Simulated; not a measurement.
# The substitutional impurity Al_Ti in K2TiF6 (P-3m1) at charge −1, part 2 of 2

One charge state (−1) of a substitutional impurity in K2TiF6 (P-3m1), run in a cell of 54 host atoms with 1 Ti taken out and 1 Al put in.

Plane-wave PAW DFT, PBEsol; relaxation and single points of a defect supercell at fixed charge in a uniform background.

So far: Set-up; Relaxation, PBEsol.

## (3) Single point on the relaxed structure

Level of this step: plane-wave PAW DFT, PBEsol; single point of a charged defect supercell on the structure relaxed with PBEsol.

Defect states can disperse in a cell of this size, so the energy is taken again at a 2×2×2 shifted mesh, on the relaxed structure. This run also reports how far each state near the gap is spread.

The sampling is now a 2×2×2 shifted mesh.

qm1.point/input.yaml

```yaml
crystal:
  checkpoint: "../qm1.relax.run"
  host: checkpoint
total_charge: -1
basis:
  ecutwfc: 420
  xc_grid: 2
hamiltonian:
  xc: pbesol
kpoints:
  mp_grid: { grid: [2, 2, 2], shift: [0.5, 0.5, 0.5] }
scf:
  occupations: { method: fermi_dirac, width: 0.01 }
  max_iter: 80
output:
  forces: true
  eigenvalues: true
  charged_corrections:
    epsilon: [2.35, 2.35, 2.3]
    static_epsilon: [9.46, 9.46, 10.69]
    defect_position: [0.333333, 0.666667, 0.5]
  eigenstates: { localisation: true }
  populations: true
  band_densities: [{ bands: [v1, v1] }, { bands: [c1, c1] }]
  write_density: true
  write_potential: true
  volumetric_format: npy
checkpoint:
  read: "../qm1.relax.run"
  write: "../qm1.point.run"
  compress: false
  write_wavefunctions: false
  write_every: 100000
```

The run is started by

```bash
$ dft run input.yaml --threads 4 --pin off --max-ram 7536MiB --backend cpu --events-out ev --progress --plain --runs-dir out
```

Numbers of over 12 decimals in the logs are rounded to 6 here.

The log of the run:

```text
[...]
crystal.checkpoint: the structure is that of <dir>, a `relax` run, at its step 5: its result, under pbesol at a charge of -1 e; 54 atoms read, 0 with a starting moment; crystal.structure_sha256 for this input is
[...]
Crystal: 54 atoms, lattice volume = 785.695 Å³
Basis set: ecut = 420 eV, 15427 PW (Γ), exchange–correlation on 144×144×128 points (8 copies of the dense FFT grid, shifted against one another)
Bands: 266, of which v1, the nominal top of the filled ones, is band 212 counted from 1 (211 counted from 0)
Symmetry: 1 space group operations
[...]
k-points: 4 of 8 (time reversal used)
[...]
Stability of the state it starts from, as read at its close in the unpolarized treatment: not read negative (Ritz values of 1 − χ₀K, real part plus size of imaginary part, from 1.1 to 1.1, by its mixing steps under no symmetry)
[...]
iter 1 solved again at ethr=2.74e-8 eV; its pass at ethr=3.10e-3 eV (dr2=1.16e-4 eV) is discarded
[...]
SCF iter   4: F=-59972.563885 eV  HF=-59972.563885 eV  |F-HF|=1.87e-8  |Δ(HF+E_count)|=   1.08e-7  Δρ=2.55e-6  dr2=5.60e-8  ethr=2.36e-11  ⟨swp⟩=10.0  Hψ=6137  notcnv=0
SCF 1 converged in 4 iterations: F = -59972.563885 eV  dr2 = 5.60e-8
[...]
SCF converged after 4 iterations
Free energy (F): -59972.563885 eV
[...]
Internal energy: -59972.563885 eV  (E = F + TS)
E sigma→0 (E₀):  -59972.563885 eV
Fermi energy:    4.362119 eV
[...]
--- Forces (eV/Å), atoms counted from 1 ---
  atom   1  K      0.00204975     0.00033079    -0.00029255
  atom   2  K     -0.00089476     0.00067301    -0.00166179
  [... 8 atoms left out ...]
  atom  11  F     -0.00074016    -0.00020550    -0.00317490
  [... 2 atoms left out ...]
  atom  14  F      0.00044503    -0.00015711    -0.00312067
  [... 1 atom left out ...]
  atom  16  F     -0.00035787     0.00015383    -0.00282409
  [... 14 atoms left out ...]
  atom  31  K      0.00072120     0.00180661     0.00137796
  atom  32  K      0.00123714    -0.00064250    -0.00033390
  atom  33  K     -0.00133202    -0.00090960     0.00146863
  [... 1 atom left out ...]
  atom  35  Al    -0.00052922     0.00011030     0.00395610
  [... 11 atoms left out ...]
  atom  47  F     -0.00021258     0.00067751     0.00287188
  [... 1 atom left out ...]
  atom  49  F     -0.00000381     0.00110596     0.00274702
  [... 3 atoms left out ...]
  atom  53  F     -0.00021668    -0.00018450     0.00249928
  [... 1 atom left out ...]
  max |Σ_I F_I| component: 4.12e-6 eV/Å
[...]
F Makov-Payne    = n/a  (the rows are of the electrons' constant alone; dft place-levels tells what screens the charge)
[...]
--- Band table (eV) ---
[...]
[... further k-points left out ...]
--- Löwdin populations: 54 sites ---
  site symbol       q [e]
     0      K      8.1633
     1      K      8.1633
  [... 8 atoms left out ...]
    10      F      7.6140
  [... 2 atoms left out ...]
    13      F      7.6140
  [... 1 atom left out ...]
    15      F      7.6140
  [... 14 atoms left out ...]
    30      K      8.1632
    31      K      8.1633
    32      K      8.1632
  [... 1 atom left out ...]
    34     Al      1.6759
  [... 11 atoms left out ...]
    46      F      7.6140
  [... 1 atom left out ...]
    48      F      7.6140
  [... 3 atoms left out ...]
    52      F      7.6140
  [... 1 atom left out ...]
  spilling = 0.003312 (of n_electrons = 424.000000)
--- Band densities, each state counted as filled ---
  window                                       electrons  max residual (eV)  cut levels
  bands: [v1, v1]                               2.000000             2.5e-9           0
  bands: [c1, c1]                               2.000000             3.4e-4           0
```

Wall time 56 s (4 threads of Arm Neoverse V1, shared host); peak memory 3.8 GiB.

In the SCF lines HF is the Harris–Foulkes energy and dr2 the Hartree energy of the density residual, in eV; the loop may stop once dr2 is under the threshold and the program's other checks hold. Hψ counts applications of the Hamiltonian.

Under PBEsol at a 2×2×2 shifted mesh the largest force component on this structure is 0.00 eV/Å.

From eigenstates.tsv, first k-point; energies on the run's zero. The participation number counts the atoms that a state is spread over, of 54; bands count from 0.

```tsv
spin	band	energy (eV)	occupation	participation	largest share on	share
both	206	1.884	2.00	7.3	F49	0.15
both	207	1.885	2.00	7.3	F47	0.16
both	208	1.995	2.00	7.4	F53	0.15
both	209	2.233	2.00	6.4	F47	0.16
both	210	2.361	2.00	5.6	F47	0.25
both	211	2.362	2.00	5.6	F53	0.22
both	212	6.361	0.00	3.5	Ti36	0.37
both	213	6.370	0.00	3.9	Ti36	0.36
both	214	6.373	0.00	3.5	Ti36	0.37
both	215	6.400	0.00	7.5	Ti34	0.21
both	216	6.405	0.00	7.6	Ti34	0.21
```

Under PBEsol at the first k-point of a 2×2×2 shifted mesh, the highest filled state is spread over 6 of 54 atoms, and the lowest empty one, 4.00 eV above it, is spread over 4 of 54 atoms.

Löwdin populations of the atoms near the centre, and their excess over far atoms of the same element, which can also hold differences between inequivalent host sites (the log counts sites from 0):

```tsv
atom	distance from the centre (Å)	electrons	excess
Al35	0.01	1.676	-
F47	1.82	7.614	0.118
F49	1.82	7.614	0.118
F53	1.82	7.614	0.118
F14	1.84	7.614	0.118
F11	1.84	7.614	0.118
F16	1.84	7.614	0.118
K32	3.37	8.163	-0.013
```

Smooth density of the highest filled band in the ac plane at fractional y = 0.667, through the centre, with atoms of K and Ti and F and Al within 0.45 Å of it.

Ten steps, logarithmic in the rise over the least value, from '_' (0.00 Å⁻³) to '@' (0.48 Å⁻³), each cell a mean:
```
________________________________________________________
________________________________________________________
__________________________....__________________________
________________________________________________________
________________________________________________________
__________..____________________________________________
________::--::..________________________________________
______..==##**--..______________________________________
______::**@@%%==..______________________________________
____::++@@@@++::________________________________________
____::++####--__________________________________________
____..::==--..____________..::....______________________
________..______________::++++==::______________________
________________________::##@@**--..____________________
______________________--**@@@@++::______________________
______________________--**@@**::________________________
______________________::==++==..________________________
________________________..::..__________________________
________________________________________________________
________________________________________________________
__________..____________________________________________
__________..____________________________________________
________________________________________________________
________________________________________________________
```
Columns run along a (9.9 Å), rows up along c (9.3 Å). Atoms in or near the plane, at fractional coordinates: K at (0.02, 0.36), K at (0.66, 0.16), Ti at (0.33, 0.00), F at (0.49, 0.39), F at (0.18, 0.11), K at (0.00, 0.84), K at (0.65, 0.64), Al at (0.33, 0.50), F at (0.49, 0.89), F at (0.18, 0.61).

Smooth density of the lowest empty band in the ac plane at fractional y = 0.667, through the centre, with atoms of K and Ti and F and Al within 0.45 Å of it.

Values in units of 1e-3 Å⁻³, 13 rows by 16 columns, each cell a mean:
```
0.0 0.0 0.0 0.1 1.2 6.0 0.8 0.1 0.1 0.0 0.0 0.0 0.0 0.0 0.0 0.0
0.1 0.0 0.0 0.0 0.3 1.1 0.2 0.2 0.2 0.0 0.0 0.0 0.0 0.0 0.0 0.1
0.1 0.0 0.0 0.0 0.0 0.0 0.0 0.0 0.0 0.0 0.0 0.0 0.0 0.1 0.0 0.1
0.0 0.0 0.0 0.0 0.0 0.0 0.0 0.0 0.0 0.1 0.1 0.0 0.1 0.1 0.1 0.0
0.1 0.0 0.2 0.2 0.0 0.0 0.0 0.0 0.0 0.1 0.2 0.1 0.1 0.3 0.4 0.2
0.2 0.0 0.3 0.1 0.0 0.0 0.0 0.0 0.0 0.0 0.1 0.1 0.2 0.4 0.6 0.5
0.1 0.0 0.0 0.0 0.0 0.0 0.0 0.0 0.0 0.0 0.1 0.3 0.4 0.4 0.3 0.2
0.1 0.1 0.0 0.0 0.0 0.0 0.0 0.2 0.4 0.0 0.2 0.4 0.6 0.4 0.1 0.1
0.2 0.1 0.0 0.0 0.0 0.0 0.0 0.1 0.1 0.0 0.1 0.1 0.3 0.2 0.1 0.1
0.1 0.0 0.0 0.0 0.0 0.0 0.0 0.0 0.0 0.0 0.1 0.0 0.1 0.1 0.1 0.0
0.0 0.0 0.1 0.1 0.0 0.1 0.0 0.0 0.0 0.0 0.1 0.1 0.0 0.0 0.0 0.0
0.0 0.0 0.2 0.2 0.4 2.3 0.5 0.0 0.0 0.0 0.0 0.1 0.0 0.0 0.0 0.0
0.0 0.0 0.0 0.1 1.3 6.4 1.4 0.1 0.0 0.0 0.0 0.0 0.0 0.0 0.0 0.0
```
Columns run along a (9.9 Å), rows up along c (9.3 Å). Atoms in or near the plane, at fractional coordinates: K at (0.02, 0.36), K at (0.66, 0.16), Ti at (0.33, 0.00), F at (0.49, 0.39), F at (0.18, 0.11), K at (0.00, 0.84), K at (0.65, 0.64), Al at (0.33, 0.50), F at (0.49, 0.89), F at (0.18, 0.61).

Electrostatic potential energy in the ac plane at fractional y = 0.667, through the centre, with atoms of K and Ti and F and Al within 0.45 Å of it. With pseudopotentials it is smooth inside the atoms' cores, unlike the true potential.

Ten even steps from '_' (-40 eV) to '@' (11 eV), each cell a mean:
```
%%%%@@@@@@@@##==..__..--####%%@@@@@@@@@@@@@@@@@@@@@@@@%%
++**%%@@@@@@%%**--::--++==....**@@@@@@@@@@@@@@@@@@%%##++
__::**%%@@@@@@%%######%%--____--@@@@@@@@@@@@@@@@@@%%==..
____==%%@@@@@@@@@@@@@@@@**::::**@@@@@@@@@@@@@@@@@@##--__
__..++%%@@@@@@@@@@@@@@@@@@%%%%@@@@@@@@@@@@@@@@@@@@##==__
==++%%@@@@@@@@@@@@@@@@@@@@@@@@@@@@%%%%%%@@@@@@@@@@%%##++
%%%%@@@@@@@@@@@@@@@@@@@@@@@@@@%%##++==++##%%@@@@@@@@%%%%
@@@@@@@@##**%%@@@@@@@@@@@@@@@@%%==..__..++%%@@@@@@@@@@@@
@@@@@@##..__--%%@@%%@@@@@@@@@@##--______==%%@@@@@@@@@@@@
@@@@@@**..__::####**##%%@@@@@@%%++..__..++%%@@@@@@@@@@@@
@@@@@@%%++--++**++**++**%%@@@@@@##**++**%%%%@@@@@@@@@@@@
@@@@@@@@@@@@%%****%%##++##@@@@@@@@%%%%%%@@@@@@@@@@@@@@@@
####%%@@@@@@%%****##****####%%@@@@@@@@@@@@@@@@@@@@@@%%%%
::--**%%@@@@%%##**++****==..::**@@@@@@@@@@@@@@@@@@%%##==
____--##@@@@@@@@%%##%%%%--____==@@@@@@@@@@@@@@@@@@%%++..
____::##@@@@@@@@@@@@@@@@**::--##@@@@@@@@@@@@@@@@@@%%++..
..::++%%@@@@@@@@@@@@@@@@@@%%@@@@@@@@@@@@@@@@@@@@@@%%##--
**##%%@@@@@@@@@@@@@@@@@@@@@@@@@@%%%%####%%%%@@@@@@@@%%##
@@@@@@@@@@@@@@@@@@@@@@@@@@@@@@@@##==::::++%%@@@@@@@@@@@@
@@@@@@@@**++%%@@@@@@@@@@@@@@@@%%++..____::**%%@@@@@@@@@@
@@@@@@**..__--%%%%%%%%@@@@@@@@%%**..____::**%%@@@@@@@@@@
@@@@@@++____::##**++++##%%@@@@%%##==::::++%%@@@@@@@@@@@@
@@@@@@%%==--++++::....==##@@@@@@%%%%####%%@@@@@@@@@@@@@@
@@@@@@@@@@%%##--..____::**%%@@@@@@@@@@@@@@@@@@@@@@@@@@@@
```
Columns run along a (9.9 Å; values clipped at the 3rd and 97th percentile), rows up along c (9.3 Å). Atoms in or near the plane, at fractional coordinates: K at (0.02, 0.36), K at (0.66, 0.16), Ti at (0.33, 0.00), F at (0.49, 0.39), F at (0.18, 0.11), K at (0.00, 0.84), K at (0.65, 0.64), Al at (0.33, 0.50), F at (0.49, 0.89), F at (0.18, 0.61).

## (4) A run that was set up wrongly

The same state is set up once more, with less care.

qm1.try0/input.yaml

```yaml
crystal:
  lattice:
    - [8.56710139, 4.94621829, 0.0]
    - [-8.56710139, 4.94621829, 0.0]
    - [0.0, 0.0, 9.27079575]
  atoms:
    - { symbol: K, position: [0.01785056, 0.66664288, 0.36038291] }
    - { symbol: K, position: [0.33328941, 0.35101452, 0.36048157] }
    - { symbol: K, position: [0.64879879, -0.01793073, 0.36055821] }
[... 7 atom lines left out ...]
    - { symbol: F, position: [0.48723657, 0.66667862, 0.38909111] }
[... 2 atom lines left out ...]
    - { symbol: F, position: [0.33320107, 0.82031091, 0.38908741] }
[... 1 atom line left out ...]
    - { symbol: F, position: [0.17957352, 0.512645, 0.38900477] }
[... 14 atom lines left out ...]
    - { symbol: K, position: [0.01786075, 0.35122379, 0.63727781] }
    - { symbol: K, position: [0.3333106, -0.01815807, 0.63755201] }
    - { symbol: K, position: [0.64868907, 0.66651677, 0.63721828] }
[... 1 atom line left out ...]
    - { symbol: Al, position: [0.33329106, 0.66651107, 0.49866482] }
[... 11 atom lines left out ...]
    - { symbol: F, position: [0.48699587, 0.82035437, 0.60836767] }
[... 1 atom line left out ...]
    - { symbol: F, position: [0.17933318, 0.66632708, 0.60827516] }
[... 3 atom lines left out ...]
    - { symbol: F, position: [0.33339849, 0.5127492, 0.60830567] }
    - { symbol: F, position: [0.66727253, 0.17662693, 0.61172615] }
  host:
    repeats: [1, 1, 2]
    atoms:
      - { symbol: K, position: [0.0, 0.66666667, 0.69981213] }
      - { symbol: K, position: [0.33333333, 0.33333333, 0.69981213] }
      # ... 25 more atoms of the perfect host
total_charge: -4
basis:
  ecutwfc: 420
  xc_grid: 2
hamiltonian:
  xc: pbesol
kpoints:
  mp_grid: { grid: [1, 1, 1], shift: [0.25, 0.25, 0.25] }
scf:
  occupations: { method: fixed }
  max_iter: 100
output:
  forces: true
  eigenvalues: true
  charged_corrections:
    epsilon: [2.35, 2.35, 2.3]
    static_epsilon: [9.46, 9.46, 10.69]
    defect_position: [0.333333, 0.666667, 0.5]
```

The log of the run:

```text
Error: inconsistent input (scf.occupations.method, magnetization): a σ = 0 step fill (method: fixed, or a smearing width below the step floor) cannot realise an odd electron count (427) without a locked total moment — the per-k integer fill puts the same [...]
```

Elapsed: 0.09 s, on 4 threads; peak memory 0.092 GiB.

The program refused the input before any cycle.

The program's message: “Error: inconsistent input (scf.occupations.method, magnetization): a σ = 0 step fill (method: fixed, or a smearing width below the step floor) cannot realise an odd electron count (427) without a lock …”

The fault put into the input: a charge that the system can't hold.

What was changed: total_charge = -4 (was -1).

From the caveats of place-levels on the PBEsol run of this state at a 2×2×2 shifted mesh, each cut to its opening words:

- charge −1: it parts from the run at its places by a charge that spreads by about 1.9 Å along one vector (1.6 Å or more is wide), by its potential at epsilon [2.35, 2.35, [...]
- charge −1: its alignment with the host at atomic sites is doubtful: the mean over the far sites moves by -0.1179 eV from their farther parts to their nearer, more than [...]

## (5) What came out

```
charge                                                                 : −1
total moment                                                           : none, the run has no spin polarisation
energy gained in the first finished relaxation of this state as set up : 0.97 eV, from the randomly displaced start
largest displacement from the ideal sites                              : 0.21 Å
neighbours of Al35                                                     : F 1.83, F 1.83, F 1.83, F 1.83, F 1.83, F 1.83 Å
move of Al35 off its site                                              : 0.00 Å
highest filled state at the first k-point                              : spread over 6 of 54 atoms
lowest empty state at the first k-point                                : 4.00 eV above it, spread over 4 of 54 atoms
```

What this shows: At charge −1 the cell relaxes by 0.97 eV from its start (a figure that depends in part on that start) in its first finished relaxation; after the last one (PBEsol) atoms stand up to 0.21 Å from the ideal sites; at the first k-point the highest filled state is spread over 6 of 54 atoms and the lowest empty one lies 4.00 eV above it. place-levels (PBEsol) holds charge −1 at 0 μB, and puts (0/−1) at 0.81 eV above the valence top, with a gap of 5.01 eV. The energy fell by 0.972 eV from the randomly displaced start; against the sites as typed, K33 ends farthest off, by 0.21 Å, once the mean shift is taken out. Against a neutral run at the same places, place-levels reads the difference in charge as wide (1.93 Å where it is widest against the cell, wide from 1.61 Å); the carrier so read can be that of either run. What this leaves open: PBEsol makes the gap too small and tends to spread out bound carriers.

[Logs are printed without paths, hosts, clocks, repeated set-up lines and the standing remarks that a program may print on its own settings, such as how far it seeks lower states.]

[Hosts, paths, dates, database ids (printed as entryN), source tags and the programs' standing remarks are cut or masked in the printed files.]

[A defect's name tells the site on which it was built; relaxed atoms can leave that site.]

[For some hosts the program warned that the k-mesh of the response run may be too coarse for force constants and the static dielectric constant; such warnings are not shown here.]
